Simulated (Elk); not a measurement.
## NaC: convergence and level of theory in optics

How far do the settings move the optical read-outs of NaC? The cell comes from an older database entry, whose edges can differ from later determinations, mostly by under a per cent.

Method: DFT, PBE, all-electron APW+lo, Dirac cores, scalar-relativistic bands, independent-particle optical response without local fields, in Elk 11.2.3 (patched build).

This is a report of a sequence of runs, with most program output left out.

**1. Set-up**

The structure is orthorhombic, space group Immm (No. 71). The conventional cell has a = 4.189 Å, b = 5.386 Å, c = 6.401 Å, α = 90.00°, β = 90.00°, γ = 90.00°. Nearest to Na lie 6 C at 2.61 to 2.72 Å. Nearest to C lie 1 C at 1.20 Å and 6 Na at 2.61 to 2.72 Å. Farther neighbours are not listed.

Structure file:

```cif
data_structure
_symmetry_space_group_name_H-M 'P 1'
_symmetry_Int_Tables_number 1
_cell_length_a 4.6779
_cell_length_b 4.6779
_cell_length_c 4.6779
_cell_angle_alpha 126.798
_cell_angle_beta 109.701
_cell_angle_gamma 93.663
_cell_volume 72.21
loop_
_atom_site_label
_atom_site_type_symbol
_atom_site_fract_x
_atom_site_fract_y
_atom_site_fract_z
_atom_site_occupancy
Na1 Na 0.24460 0.24460 0.00000 1
Na2 Na 0.75540 0.75540 0.00000 1
C3 C 0.38860 0.00000 0.38860 1
C4 C 0.61140 0.00000 0.61140 1
```

**2. Ground state**

First the ground state: is it a metal or has it a gap?

This step: DFT, PBE, all-electron APW+lo, Dirac cores, scalar-relativistic bands, ground state (Elk 11.2.3 (patched build)).

Input file elk.in:

```
tasks
  0
  120

xctype
  20

nempty
  14

lorbcnd
  .true.

rgkmax
  7.0

swidth
  0.0018375

maxscl
  100

epsengy
  1e-05

sppath
  './'

avec
  -3.958314826947 5.089221426230 6.047785002946
  3.958314826947 -5.089221426230 6.047785002946
  3.958314826947 5.089221426230 -6.047785002946

atoms
  2
  'Na.in'
  2
  0.244600000000 0.244600000000 0.000000000000   0.000 0.000 0.000
  0.755400000000 0.755400000000 0.000000000000   0.000 0.000 0.000
  'C.in'
  2
  0.388600000000 0.000000000000 0.388600000000   0.000 0.000 0.000
  0.611400000000 0.000000000000 0.611400000000   0.000 0.000 0.000

ngridk
  6 6 6
```

The run is started by

```sh
> OMP_NUM_THREADS=2 elk
```

Run time: 76 s. Hardware: 2 threads of Intel Xeon Platinum 8488C (Sapphire Rapids), shared host; peak memory 0.17 GiB.

This step gave:

| Quantity | Value |
| --- | --- |
| total energy | -401.0 Ha |
| Fermi energy | 0.9319 eV |
| DOS at the Fermi level | 2.00e-9 states/eV/cell |
| gap on the k-mesh | 3.668 eV |
| direct gap on the mesh | 3.700 eV |

There is a gap, 3.67 eV on this mesh (points off the mesh can give less), so no carriers' term is needed.

**3. Independent particles**

With the density converged, the vertical transitions are summed over the zone.

This step: DFT, PBE, all-electron APW+lo, Dirac cores, scalar-relativistic bands, independent-particle optical response without local fields (Elk 11.2.3 (patched build)).

elk.in: that of step 2 with these lines changed.

```diff
@@ -1,4 +1,8 @@
 tasks
-  0
-  120
+  121
+
+optcomp
+  1 1
+  2 2
+  3 3
 
@@ -17,9 +21,7 @@
 swidth
-  0.0018375
+  0.0055124
 
-maxscl
-  100
-
-epsengy
-  1e-05
+wplot
+  400 100 0
+  0.0 1.10248
```

The run is started by

```sh
> OMP_NUM_THREADS=2 elk
```

The job ended after 5 s (2 threads; peak memory 0.04 GiB).

Numbers from this step:

- electronic dielectric constant ε∞, mean over x, y and z (by symmetry where fewer were run): 2.846
- centre of weight of the strongest loss peak in the window: 13.07 eV

The Im ε has structure finer than the step of the table below, so its rows give means over 1 eV, whole bins alone (the curve runs from 0 to 29.9 eV). Peaks (eV: height): E ∥ x 7.2: 5.08, 8.8: 3.89; E ∥ y 6.2: 8.17; E ∥ z 6.2: 3.18, 8.2: 4.80.

Sum at mesh points, not converged in k; values under the direct gap are tails of Lorentzian lines. Im ε against photon energy; means over each step:

```tsv
photon energy (eV)	E ∥ x	E ∥ y	E ∥ z
1	0.00794	0.0159	0.00911
2	0.0183	0.0380	0.0216
3	0.0368	0.0815	0.0487
4	0.120	0.286	0.246
5	0.545	1.66	0.982
6	1.70	7.24	2.31
7	4.07	5.78	2.81
8	3.01	3.20	3.87
9	3.42	1.52	2.87
10	1.93	1.05	1.62
11	1.06	1.27	1.06
12	0.896	0.613	0.839
13	0.487	0.213	0.619
14	0.348	0.288	0.456
15	0.352	0.263	0.363
16	0.308	0.216	0.456
17	0.319	0.441	0.418
18	0.456	0.579	0.366
19	0.468	0.388	0.347
20	0.299	0.216	0.320
21	0.203	0.197	0.249
22	0.174	0.145	0.227
23	0.150	0.144	0.189
24	0.0999	0.127	0.149
25	0.102	0.170	0.110
26	0.117	0.272	0.116
27	0.150	0.220	0.118
28	0.149	0.151	0.113
29	0.185	0.138	0.166
```

**4. RPA with local fields**

Local fields let the induced charge screen the field inside the cell, which as a rule lowers ε, most along directions where the density is uneven.

This step: DFT, PBE, all-electron APW+lo, Dirac cores, scalar-relativistic bands, RPA, optical limit (Elk 11.2.3 (patched build)).

elk.in: that of step 3 with these lines changed.

```diff
@@ -1,3 +1,9 @@
 tasks
-  121
+  320
+
+fxctype
+  1
+
+gmaxrf
+  1.5
```

The run is started by

```sh
> OMP_NUM_THREADS=2 elk
```

Wall time 2 min (2 threads); peak memory 0.1 GiB; 3.9 min of CPU time.

This step gave:

* electronic dielectric constant ε∞, mean over x, y and z (by symmetry where fewer were run): 2.396
* centre of weight of the strongest loss peak in the window: 13.11 eV

The runs together, line E ∥ x. Im ε, E ∥ x against photon energy; read off at these points:

```tsv
photon energy (eV)	base run	RPA with local fields
0.0	0	-
1.0	0.00785	0.00574
2.0	0.0180	0.0132
3.0	0.0355	0.0264
4.0	0.126	0.104
5.0	0.497	0.433
6.0	1.51	1.25
7.0	4.55	2.28
7.2	5.08	2.47
7.4	4.08	2.55
8.0	2.81	1.63
8.8	3.77	2.58
9.0	3.53	2.52
10.0	1.87	1.73
11.0	1.08	1.37
12.0	0.946	1.16
13.0	0.438	0.548
14.0	0.312	0.358
15.0	0.351	0.340
16.0	0.302	0.277
17.0	0.302	0.217
18.0	0.427	0.309
19.0	0.478	0.332
20.0	0.272	0.484
21.0	0.203	0.333
22.0	0.193	0.368
23.0	0.144	0.302
24.0	0.0927	0.145
25.0	0.0903	0.123
26.0	0.120	0.167
27.0	0.166	0.188
28.0	0.153	0.175
29.0	0.192	0.209
```

ε∞ goes from 2.85 to 2.40 and the centre of weight of the strongest loss peak stays at 13.1 eV, at 2.4 times the base run's time with the bands' step included (this step alone took 2 min, against 5 s).

The most distinct maxima of the Im ε, E ∥ x (base run) lie at 7.2 and 8.8 eV, the highest at 7.2 eV. 

**5. RPA-bootstrap kernel with scissors of 1.5 eV**

The RPA-bootstrap kernel takes its long-range strength once from the RPA dielectric constant, with no iteration.

This step: DFT, PBE, all-electron APW+lo, Dirac cores, scalar-relativistic bands, linear-response TDDFT with the rbo kernel, optical limit (Elk 11.2.3 (patched build)).

elk.in: that of step 4 with these lines changed.

```diff
@@ -4,3 +4,3 @@
 fxctype
-  1
+  212
 
@@ -33,2 +33,5 @@
 
+scissor
+  0.055124
+
 sppath
```

The run is started by

```sh
> OMP_NUM_THREADS=2 elk
```

Elapsed: 2.1 min, on 2 threads; peak memory 0.1 GiB.

The run ended with an error.

The program's message: “Error(genvfxc): fxctype not defined : 212 0 0”

**6. Long-range kernel, α = 0.5 with scissors of 1.5 eV**

The long-range kernel −α/q² adds an attraction of electron and hole with one typed parameter; it suits continuum excitons, not bound series.

This step: DFT, PBE, all-electron APW+lo, Dirac cores, scalar-relativistic bands, linear-response TDDFT with the long-range kernel, α = 0.5, optical limit (Elk 11.2.3 (patched build)).

elk.in: that of step 5 with these lines changed.

```diff
@@ -4,3 +4,3 @@
 fxctype
-  212
+  200
 
@@ -13,2 +13,5 @@
   3 3
+
+fxclrc
+  0.5 0.0
```

The run is started by

```sh
> OMP_NUM_THREADS=2 elk
```

Run time: 2.1 min. Hardware: 2 threads; peak memory 0.11 GiB.

Read-outs, printed or worked out from the files:

* electronic dielectric constant ε∞, mean over x, y and z (by symmetry where fewer were run): 2.268
* centre of weight of the strongest loss peak in the window: 14.61 eV

The Im ε, E ∥ x has structure finer than the step of the table below, so its rows give means over 1 eV, whole bins alone (the curve runs from 0.075 to 29.9 eV). Peaks (eV: height): RPA with local fields 7.3: 2.61, 8.8: 2.71; long-range kernel, α = 0.5 with scissors of 1.5 eV 8.8: 2.87, 10.3: 2.81.

The runs together, line E ∥ x. The Im ε, E ∥ x by photon energy; means over each step:

```tsv
photon energy (eV)	RPA with local fields	long-range kernel, α = 0.5 with scissors of 1.5 eV
1	0.00580	0.00359
2	0.0134	0.00783
3	0.0274	0.0138
4	0.0983	0.0240
5	0.475	0.0563
6	1.37	0.230
7	2.27	1.06
8	1.91	2.23
9	2.33	2.37
10	1.82	2.36
11	1.33	2.02
12	1.06	1.54
13	0.610	1.12
14	0.386	0.836
15	0.350	0.439
16	0.288	0.339
17	0.234	0.324
18	0.318	0.247
19	0.364	0.283
20	0.463	0.338
21	0.340	0.469
22	0.307	0.384
23	0.279	0.328
24	0.170	0.291
25	0.150	0.220
26	0.158	0.154
27	0.176	0.154
28	0.165	0.166
29	0.204	0.181
```

Against “RPA with local fields”: ε∞ goes from 2.40 to 2.27 and the centre of weight of the strongest loss peak goes from 13.1 to 14.6 eV, at about the same cost with the bands' step included (this step alone took 2.1 min, against 2 min). Kernel and scissors change together here, so their effects are mixed.

**7. ALDA kernel**

ALDA on top of RPA lets exchange and correlation respond too.

This step: DFT, PBE, all-electron APW+lo, Dirac cores, scalar-relativistic bands, linear-response TDDFT with the ALDA kernel, optical limit (Elk 11.2.3 (patched build)).

elk.in: that of step 6 with these lines changed.

```diff
@@ -4,3 +4,3 @@
 fxctype
-  200
+  3
 
@@ -13,5 +13,2 @@
   3 3
-
-fxclrc
-  0.5 0.0
 
@@ -35,5 +32,2 @@
   0.0 1.10248
-
-scissor
-  0.055124
```

The run is started by

```sh
> OMP_NUM_THREADS=2 elk
```

The job ended after 2.1 min (2 threads; peak memory 0.11 GiB).

This step gave:

| Quantity | Value |
| --- | --- |
| electronic dielectric constant ε∞, mean over x, y and z (by symmetry where fewer were run) | 2.497 |
| centre of weight of the strongest loss peak in the window | 13.09 eV |

The Im ε, E ∥ x has structure finer than the step of the table below, so its rows give means over 1 eV, whole bins alone (the curve runs from 0.075 to 29.9 eV). Peaks (eV: height): RPA with local fields 7.3: 2.61, 8.8: 2.71; ALDA kernel 7.3: 3.26, 8.8: 3.02.

The runs together, line E ∥ x. The Im ε, E ∥ x by photon energy; means over each step:

```tsv
photon energy (eV)	RPA with local fields	ALDA kernel
1	0.00580	0.00649
2	0.0134	0.0150
3	0.0274	0.0307
4	0.0983	0.110
5	0.475	0.514
6	1.37	1.51
7	2.27	2.73
8	1.91	2.13
9	2.33	2.63
10	1.82	2.10
11	1.33	1.27
12	1.06	1.02
13	0.610	0.567
14	0.386	0.376
15	0.350	0.352
16	0.288	0.292
17	0.234	0.252
18	0.318	0.369
19	0.364	0.438
20	0.463	0.459
21	0.340	0.311
22	0.307	0.262
23	0.279	0.231
24	0.170	0.138
25	0.150	0.130
26	0.158	0.144
27	0.176	0.174
28	0.165	0.163
29	0.204	0.204
```

Against “RPA with local fields”: ε∞ goes from 2.40 to 2.50 and the centre of weight of the strongest loss peak stays at 13.1 eV, at about the same cost with the bands' step included (this step alone took 2.1 min, against 2 min).

**8. The ladder**

Missteps, static runs and runs along another axis are left out of this table.

Times include the step that made the bands; memory is that of the last step alone.

Times are for 2 threads of Intel Xeon Platinum 8488C (Sapphire Rapids), shared host. The runs compared:

```tsv
no.	run	electronic dielectric constant ε∞, mean over x, y and z (by symmetry where fewer were run)	centre of weight of the strongest loss peak in the window (eV)	time	memory (GiB)
1	independent particles	2.846	13.07	81 s	0.04
2	RPA with local fields	2.396	13.11	3.3 min	0.1
3	long-range kernel, α = 0.5 with scissors of 1.5 eV	2.268	14.61	3.4 min	0.11
4	ALDA kernel	2.497	13.09	3.4 min	0.11
```

**9. Results**

* electronic dielectric constant ε∞, mean over x, y and z (by symmetry where fewer were run) (independent particles): 2.85
* centre of weight of the strongest loss peak in the window, first axis: 13.1 eV

In words: ε∞ moves most in “long-range kernel, α = 0.5 with scissors of 1.5 eV, local fields included” (-20 %), “RPA with local fields” (-16 %) and “ALDA kernel, local fields included” (-12 %). On the mesh the gap is 3.67 eV and the least direct gap 3.70 eV. Across the runs of step 8 the electronic dielectric constant ε∞, mean over x, y and z (by symmetry where fewer were run) runs from 2.27 (long-range kernel, α = 0.5 with scissors of 1.5 eV) to 2.85 (independent particles), while the wall time spans a factor of 2.5. In the base spectrum excitons and phonon-assisted transitions are missing, and so are local fields; PBE gaps are as a rule too small, which pulls the onset down and ε∞ up. Long-range and bootstrap kernels model the attraction of electron and hole only roughly. In the base run the sum runs over mesh points 0.32 Å⁻¹ apart with no interpolation, so peaks are partly noise of the mesh and static values carry its error. Besides steps told in other documents, this task had 1 step that the program refused or didn't finish; those not told in a step above aren't shown.

[Machine, clock and banner lines and Python warnings are left out of the logs.]

[Logs are printed without paths, hosts, clocks, repeated set-up lines and the standing remarks that a program may print on its own settings, such as how far it seeks lower states.]

[Hosts, paths, dates, database ids (printed as entryN), source tags and the programs' standing remarks are cut or masked in the printed files.]
